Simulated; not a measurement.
# The ZnS/CdS superlattice along [001]: levels across the interface, part 3 of 4

Wanted: how the levels line up in the ZnS/CdS superlattice along [001]. Spin–orbit coupling is left out of the bands throughout.

DFT, LDA, plane-wave PAW, scalar-relativistic; PAW set soft_1.

So far: Starting point; Relaxation; Bands by layer.

## (3) Bands by layer (continued)

The planar mean, electrostatic potential oscillates, so the rows of the table below give means over windows of 0.5 Å about each position, cut where the curve ends. Its maxima inside the range that stand out by 2 % of the span (Å: eV): 0.88: -2.86, 3.36: -2.86, 5.70: -2.85, 6.14: -2.85, 9.07: -1.13, 10.38: -1.06, 11.85: -1.11, 13.31: -1.06, 14.77: -1.08, 16.23: -1.08, 17.70: -1.07, 19.01: -1.14. Its minima: 2.34: -4.45, 4.68: -4.44, 5.85: -2.92, 7.02: -4.41, 9.65: -2.43, 11.12: -2.37, 12.58: -2.42, 14.04: -2.38, 15.50: -2.42, 16.97: -2.37, 18.43: -2.44.

From the valence-band maximum. Table of planar mean, electrostatic potential by z; means over each step:

z (Å), planar mean, electrostatic potential (eV) and a bar from the least value:
```
      0.0      -4.10 
      0.5      -3.18 ##########
      1.0      -2.89 #############
      1.5      -2.93 #############
      2.0      -3.62 ######
      2.5      -4.01 #
      3.0      -3.01 ############
      3.5      -2.88 #############
      4.0      -2.98 ############
      4.5      -3.94 ##
      5.0      -3.70 #####
      5.5      -2.93 #############
      6.0      -2.88 #############
      6.5      -3.12 ###########
      7.0      -4.15 
      7.5      -3.36 ########
      8.0      -2.75 ###############
      8.5      -2.27 ####################
      9.0      -1.32 ##############################
      9.5      -2.10 ######################
     10.0      -1.87 ########################
     10.5      -1.35 ##############################
     11.0      -2.23 ####################
     11.5      -1.91 ########################
     12.0      -1.31 ##############################
     12.5      -2.20 #####################
     13.0      -1.63 ###########################
     13.5      -1.49 ############################
     14.0      -2.30 ####################
     14.5      -1.71 ##########################
     15.0      -1.44 #############################
     15.5      -2.25 ####################
     16.0      -1.43 #############################
     16.5      -1.70 ##########################
     17.0      -2.29 ####################
     17.5      -1.50 ############################
     18.0      -1.64 ##########################
     18.5      -2.23 ####################
     19.0      -1.35 ##############################
     19.5      -2.05 ######################
     20.0      -2.70 ###############
     20.5      -3.16 ##########
```

Shapes are the site's partial DOS without matrix elements, which overweights lines from ligand s bands. The intensity by emission energy less the core level's binding energy, zero at the valence-band maximum; read off at these points; values in % of the unpolarised maximum:

| emission energy less the core level's binding energy (eV) | Zn L-alpha | S K-beta | S K-beta, E along x | S K-beta, E along y | S K-beta, E along z | S L2,3 |
| --- | --- | --- | --- | --- | --- | --- |
| -14.50 | 0.589 | 0.424 | 0.429 | 0.429 | 0.414 | 4.15 |
| -14.00 | 0.710 | 0.486 | 0.492 | 0.492 | 0.475 | 7.49 |
| -13.50 | 0.905 | 0.579 | 0.585 | 0.585 | 0.569 | 16.9 |
| -13.00 | 1.24 | 0.716 | 0.720 | 0.721 | 0.707 | 43.3 |
| -12.50 | 1.67 | 0.857 | 0.860 | 0.860 | 0.850 | 87.8 |
| -12.00 | 1.90 | 0.927 | 0.931 | 0.931 | 0.919 | 92.0 |
| -11.50 | 1.83 | 0.960 | 0.969 | 0.970 | 0.940 | 44.8 |
| -11.00 | 1.84 | 1.05 | 1.07 | 1.07 | 1.02 | 15.9 |
| -10.50 | 2.09 | 1.24 | 1.27 | 1.27 | 1.19 | 7.11 |
| -10.00 | 2.60 | 1.56 | 1.59 | 1.59 | 1.49 | 4.09 |
| -9.50 | 3.43 | 2.10 | 2.15 | 2.15 | 2.00 | 2.72 |
| -9.00 | 4.84 | 3.22 | 3.29 | 3.30 | 3.07 | 2.02 |
| -8.50 | 7.43 | 5.78 | 5.90 | 5.91 | 5.53 | 1.75 |
| -8.00 | 12.8 | 9.77 | 9.96 | 9.97 | 9.38 | 2.21 |
| -7.50 | 26.0 | 12.0 | 12.3 | 12.3 | 11.4 | 3.82 |
| -7.00 | 56.9 | 13.3 | 14.1 | 14.1 | 11.6 | 4.97 |
| -6.50 | 94.6 | 15.3 | 16.6 | 16.6 | 12.8 | 4.15 |
| -6.33 | 99.7 | 15.5 | 16.7 | 16.7 | 13.1 | 3.99 |
| -6.00 | 89.8 | 15.3 | 16.3 | 16.3 | 13.3 | 3.83 |
| -5.50 | 50.4 | 18.8 | 20.0 | 20.0 | 16.5 | 2.75 |
| -5.00 | 24.0 | 29.8 | 31.4 | 31.4 | 26.5 | 2.88 |
| -4.50 | 13.5 | 40.2 | 41.5 | 41.5 | 37.5 | 4.27 |
| -4.00 | 8.78 | 42.5 | 43.1 | 43.1 | 41.3 | 4.94 |
| -3.50 | 6.30 | 45.5 | 45.8 | 45.8 | 45.1 | 4.44 |
| -3.00 | 5.05 | 60.6 | 60.7 | 60.8 | 60.2 | 3.67 |
| -2.50 | 4.34 | 80.7 | 80.7 | 80.7 | 80.5 | 3.03 |
| -2.00 | 3.84 | 95.9 | 95.8 | 95.8 | 96.2 | 2.39 |
| -1.63 | 3.50 | 100.0 | 99.2 | 99.2 | 101 | 1.91 |
| -1.50 | 3.37 | 99.3 | 98.1 | 98.1 | 102 | 1.73 |
| -1.00 | 2.79 | 85.7 | 82.6 | 82.6 | 91.8 | 1.13 |
| -0.50 | 2.08 | 57.2 | 53.5 | 53.5 | 64.5 | 0.609 |
| 0.00 | 1.41 | 28.2 | 25.9 | 25.9 | 32.8 | 0.284 |
| 0.50 | 0.993 | 12.3 | 11.4 | 11.4 | 14.1 | 0.175 |
| 1.00 | 0.777 | 6.44 | 6.11 | 6.11 | 7.09 | 0.146 |

Sums over each group's atoms; left-over states aren't shared out by site. Site centres, by row:

| group | element | shell | occupied states | centre of occupied part (eV) | centre up to the window's top (eV) |
| --- | --- | --- | --- | --- | --- |
| ZnS middle | S | 3s | 1.853 | -11.44 | -10.49 |
| ZnS middle | S | 3p | 5.216 | -2.791 | -2.18 |
| ZnS middle | Zn | 4s | 0.7492 | -6.939 | -0.8048 |
| ZnS middle | Zn | 3d | 9.979 | -6.188 | -6.178 |
| CdS middle | S | 3s | 1.86 | -11.32 | -10.4 |
| CdS middle | S | 3p | 5.153 | -2.594 | -1.881 |
| CdS middle | Cd | 5s | 0.7823 | -6.179 | -0.3876 |
| CdS middle | Cd | 4d | 9.973 | -7.418 | -7.405 |
| other atoms | Zn | 4s | 2.242 | -6.966 | -0.8051 |
| other atoms | Zn | 3d | 29.94 | -6.193 | -6.183 |
| other atoms | S | 3s | 11.14 | -11.38 | -10.45 |
| other atoms | S | 3p | 31.11 | -2.696 | -2.027 |
| other atoms | Cd | 5s | 2.353 | -6.168 | -0.3853 |
| other atoms | Cd | 4d | 29.92 | -7.421 | -7.408 |

Broadened DOS, unweighted empty DOS against E, zero at the valence-band maximum; read off at these points:

E (eV), broadened DOS, unweighted empty DOS (states/eV/cell) and a bar:
```
    -0.93        0.0 
    -0.73        0.0 
    -0.63        0.0 
    -0.43        0.0 
    -0.23        0.0 
    -0.13        0.0 
    -0.03        0.0 
     0.07        0.0 
     0.27        0.0 
     0.37        0.0 
     0.57        0.0 
     0.77        0.0 
     0.87        0.0 
     1.07        0.0 
     1.27        0.0 
     1.37        0.1 
     1.57        0.2 
     1.77        0.3 #
     1.87        0.3 #
     2.07        0.4 #
     2.27        0.6 ##
     2.47        1.2 ####
     2.57        1.7 #####
     2.77        2.8 ########
     2.97        4.2 ############
     3.07        5.0 ##############
     3.27        6.5 ##################
     3.47        7.7 ######################
     3.57        8.3 ########################
     3.77        9.1 ##########################
     3.97        9.9 ############################
     4.07       10.3 #############################
     4.17       10.5 ##############################
     4.27       10.4 ##############################
     4.47        9.2 ##########################
     4.57        8.5 ########################
     4.77        7.8 ######################
     4.97        8.0 #######################
     5.07        8.1 #######################
     5.27        9.0 ##########################
```

The spectra weight each projected shell by its atomic cross section (Dirac–Hartree–Slater) and angular factor, for linear light with the analyser at 0° from the polarisation. Broadening, on top of any smearing of the DOS itself: a Gaussian of 0.35 eV and a Lorentzian of 0.1 eV plus 0.05 times the binding energy (full widths), Fermi edge at 300 K. Curves are cut 10 eV under the photon energy, above any shell that the free atom's threshold puts out of reach, or at the lower edge of the window: 11.1 eV at 21.2 eV, 15 eV at 60 eV, 15 eV at 1486.7 eV and 15 eV at 5950 eV. A star in tables and legends marks shells that hold the states left over by the projection (1.1 % of the filled ones), a stand-in for orbitals that the files don't project on. Dipole terms alone, which is rough above 3 keV; no background, satellites or final-state effects.

How the area divides among the shells (%):

| shell | 21.2 eV | 60 eV | 1486.7 eV | 5950 eV |
| --- | --- | --- | --- | --- |
| Zn 4s | 0.1 | 0.2 | 0.9 | 4.1 |
| Zn 3d | 8.9 | 19.1 | 22.2 | 6.8 |
| S 3s | 0.0 | 3.7 | 11.0 | 31.0 |
| S 3p | 71.8 | 6.6 | 5.7 | 3.3 |
| Cd 5s | 0.0 | 0.1 | 0.9 | 5.1 |
| Cd 4d | 18.9 | 70.3 | 59.3 | 49.5 |

Regions along c: ZnS middle from 2.4 to 6.1 Å, CdS middle from 12.7 to 16.6 Å.

The largest force component on a free atom is 0.004 eV/Å, so the atoms are at rest for these settings too.

## (4) An end member: ZnS

System of this step: ZnS. Symmetry: I-4m2, No. 119, tetragonal system. The conventional cell has a = 4.049 Å, b = 4.049 Å, c = 5.050 Å, α = 90.00°, β = 90.00°, γ = 90.00°. Zn has 4 S at 2.39 Å nearest. Nearest to S lie 4 Zn at 2.39 Å. Farther neighbours and most contacts between anions are not listed.

The pure end member fixes one end of the scale.

File input.yaml:

```yaml
crystal:
  lattice:
    - [4.0487166524, 0.0, 0.0]
    - [0.0, 4.0487166524, 0.0]
    - [0.0, 0.0, 5.050075]
  atoms:
    - { symbol: Zn, position: [0.0, 0.0, 0.0] }
    - { symbol: S, position: [0.5, 0.0, 0.25] }
    - { symbol: Zn, position: [0.5, 0.5, 0.5] }
    - { symbol: S, position: [0.0, 0.5, 0.75] }
kpoints:
  mp_grid: { grid: [8, 8, 6] }
scf:
  occupations: { method: fermi_dirac, width: 0.02 }
  n_extra_bands: 8
hamiltonian:
  xc: lda
  pseudopotentials: { kind: paw, paw: { folder: soft_1 }, xc_functional: pbe }
output:
  forces: true
  stress: true
  write_potential: true
  volumetric_format: []
  dos:
    projected: true
    de: 0.05
    e_range: [-30, 12]
    nscf_kmesh: { grid: [12, 12, 10] }
```

Launch:

```
$ dft run input.yaml --threads 4 --pin off --max-ram 11264MiB --backend cpu --events-out ev --progress --plain --runs-dir out
```

Numbers of over 12 decimals in the logs are rounded to 6 here.

Log:

```text
[...]
Crystal: 4 atoms, lattice volume = 82.781 Å³
Basis set: ecut = 420 eV, 1617 PW (Γ)
Bands: 26, of which v1, the nominal top of the filled ones, is band 18 counted from 1 (17 counted from 0)
Symmetry: 16 space group operations
[...]
k-points: 60 of 384 (time reversal used)
[...]
SCF iter   1: F=—  HF=-8234.760067 eV  |F-HF|=—  |Δ(HF+E_count)|=         —  Δρ=3.81e-2  dr2=6.77e-1  ethr=3.10e-3  ⟨swp⟩=7.6  Hψ=9133  notcnv=0
[...]
SCF iter   8: F=-8234.555470 eV  HF=-8234.555470 eV  |F-HF|=7.10e-9  |Δ(HF+E_count)|=   6.97e-7  Δρ=1.10e-5  dr2=4.95e-8  ethr=2.78e-10  ⟨swp⟩=13.5  Hψ=12854  notcnv=0
SCF 1 converged in 8 iterations: F = -8234.555470 eV  dr2 = 4.95e-8
[...]
SCF converged after 8 iterations
Free energy (F): -8234.555470 eV
[...]
Internal energy: -8234.555470 eV  (E = F + TS)
E sigma→0 (E₀):  -8234.555470 eV
Fermi energy:    5.784558 eV
[...]
--- Stress (GPa, compression-positive) ---
       -9.322555       0.000000       0.000000
        0.000000      -9.322555      -0.000000
        0.000000      -0.000000      -4.340299
  P = ⅓ Tr σ = -7.6618 GPa (-76.618 kbar)
--- Band table (eV; the first three rows and the last of 60) ---
  k-point 0: bands = [... 14 lower, 2.4233, 4.7529, 4.7529, 5.0944, 6.4747, 7.8777, 7.9679, 11.2179, ... 4 higher]
  k-point 1: bands = [... 14 lower, 2.5584, 4.3985, 4.5572, 4.5572, 7.2610, 7.8661, 8.3418, 10.7247, ... 4 higher]
  k-point 2: bands = [... 14 lower, 2.9342, 3.4244, 4.0682, 4.0682, 8.1641, 8.3724, 8.9681, 9.8072, ... 4 higher]
  k-point 59: bands = [... 14 lower, 2.2727, 2.2727, 2.3867, 2.3867, 10.9289, 10.9289, 10.9603, 10.9603, ... 4 higher]
```

Elapsed: 8.2 s, on 4 threads of AMD EPYC 7B13 (Zen 3), shared host; peak memory 0.52 GiB.

This step gave:

```yaml
free_energy: -8234.5555 eV
fermi_energy: 5.785 eV
symmetry_operations: 16
pressure: -7.662 GPa
gap_on_the_k_mesh: 1.380 eV
share_of_occupied_states_in_no_projected_shell: 0.0107 of the occupied states in the window
```

This run's widths, added to any smearing of the DOS itself: Gaussian 0.35 eV, Lorentzian 0.05 eV plus 0.05 an eV of depth. Intensity against binding energy, zero at the valence-band maximum; values in % of the maximum within 13 eV:

```
binding energy (eV)  21.2 eV  150 eV  1486.7 eV  5950 eV  8047.8 eV
                 -1    0.480   0.148      0.175    0.308      0.320
                  0     2.41   0.342      0.446    0.798      0.805
                  1     37.4    3.19       4.67     8.68       8.55
                  2     42.7    3.77       5.64     11.6       12.0
                  3     23.7    2.73       4.02     9.63       10.6
                  4     14.1    3.08       4.45     13.6       16.5
                  5     16.3    5.91       7.10     15.5       17.7
                  6     79.8    82.0       82.2     83.7       70.4
                  7     13.4    12.7       12.7     13.3       11.4
                  8     2.16    2.00       2.10     2.79       2.68
                  9    0.898   0.830      0.996     2.11       2.32
                 10    0.499   0.510      0.862     3.21       3.88
                 11        -   0.585       1.90     10.6       13.3
                 12        -    2.56       12.4     78.0       98.6
                 13        -   0.653       3.07     19.7       25.0
                 14        -   0.205      0.668     3.81       4.80
```

Maxima picked by a test of local sharpness, so broad peaks and shoulders can be missing; peaks within 0.45 eV of a curve's cut are left out. Valence peaks, by row:

```
photon energy (eV)  binding energy (eV)  height (% of the maximum within 13 eV)  main shell  its share (%)
              21.2                 6.26                                     100       Zn 3d          88.57
              21.2                 4.61                                   25.03        S 3p             85
              21.2                 1.76                                   45.75        S 3p          96.75
               150                 6.21                                     100       Zn 3d          99.33
              1487                12.06                                   12.52        S 3s          89.36
              1487                 6.21                                     100       Zn 3d          98.38
              1487                 4.71                                   7.759       Zn 3d          53.77
              1487                 1.81                                   5.891        S 3p          69.85
              5950                12.06                                   79.08        S 3s          92.79
              5950                 6.21                                     100       Zn 3d          92.72
              5950                 4.61                                    24.2       Zn 4s          56.17
              5950                 1.86                                    11.9        S 3p          64.47
              8048                12.06                                     100        S 3s          92.47
              8048                 6.21                                   83.23       Zn 3d          89.09
              8048                 4.61                                   29.67       Zn 4s          64.61
              8048                 1.86                                   12.18        S 3p          59.92
```

From the valence-band maximum. The planar mean, electrostatic potential by z:

| z (Å) | planar mean, electrostatic potential (eV) |
| --- | --- |
| 0.00 | -4.20 |
| 0.14 | -3.97 |
| 0.28 | -3.36 |
| 0.56 | -2.17 |
| 0.70 | -2.08 |
| 0.84 | -2.19 |
| 0.98 | -2.35 |
| 1.12 | -2.53 |
| 1.40 | -2.53 |
| 1.54 | -2.35 |
| 1.68 | -2.19 |
| 1.82 | -2.08 |
| 1.96 | -2.17 |
| 2.24 | -3.36 |
| 2.38 | -3.97 |
| 2.52 | -4.20 |
| 2.67 | -3.97 |
| 2.95 | -2.63 |
| 3.09 | -2.17 |
| 3.23 | -2.08 |
| 3.37 | -2.19 |
| 3.51 | -2.35 |
| 3.79 | -2.61 |
| 3.93 | -2.53 |
| 4.07 | -2.35 |
| 4.21 | -2.19 |
| 4.35 | -2.08 |
| 4.63 | -2.63 |
| 4.77 | -3.36 |
| 4.91 | -3.97 |

Recipe: projected DOS times atomic cross section and asymmetry factor (unpolarised light, 54.7° from the beam), occupied states only, Fermi edge at 300 K, a Lorentzian width of 0.05 eV growing by 0.05 eV per eV of binding energy, and a resolution of 0.35 eV. Curves are cut 10 eV under the photon energy, above any shell that the free atom's threshold puts out of reach, or at the lower edge of the window: 10.9 eV at 21.2 eV, 14.5 eV at 150 eV, 14.5 eV at 1486.7 eV, 14.5 eV at 5950 eV and 14.5 eV at 8047.8 eV. Matrix elements of the solid and inelastic losses aren't modelled, nor non-dipole terms, which matter above 3 keV.

Share of each shell in the spectrum's area (%), by photon energy:

| shell | 21.2 eV | 150 eV | 1486.7 eV | 5950 eV | 8047.8 eV |
| --- | --- | --- | --- | --- | --- |
| Zn 4s | 0.1 | 0.2 | 2.1 | 11.5 | 15.0 |
| Zn 3d | 40.9 | 91.0 | 76.0 | 36.8 | 27.3 |
| S 3s | 0.0 | 2.2 | 12.6 | 42.5 | 49.6 |
| S 3p | 58.8 | 6.6 | 9.2 | 8.9 | 7.8 |

[end of part 3 of 4]

[Logs are printed without paths, hosts, clocks, repeated set-up lines and the standing remarks that a program may print on its own settings, such as how far it seeks lower states.]

[Hosts, paths, dates, database ids (printed as entryN), source tags and the programs' standing remarks are cut or masked in the printed files.]

[Maps of the electrostatic potential energy from the program leave out the sawtooth potential of an applied field or a dipole correction, so their vacuum need not be flat; work functions include it.]
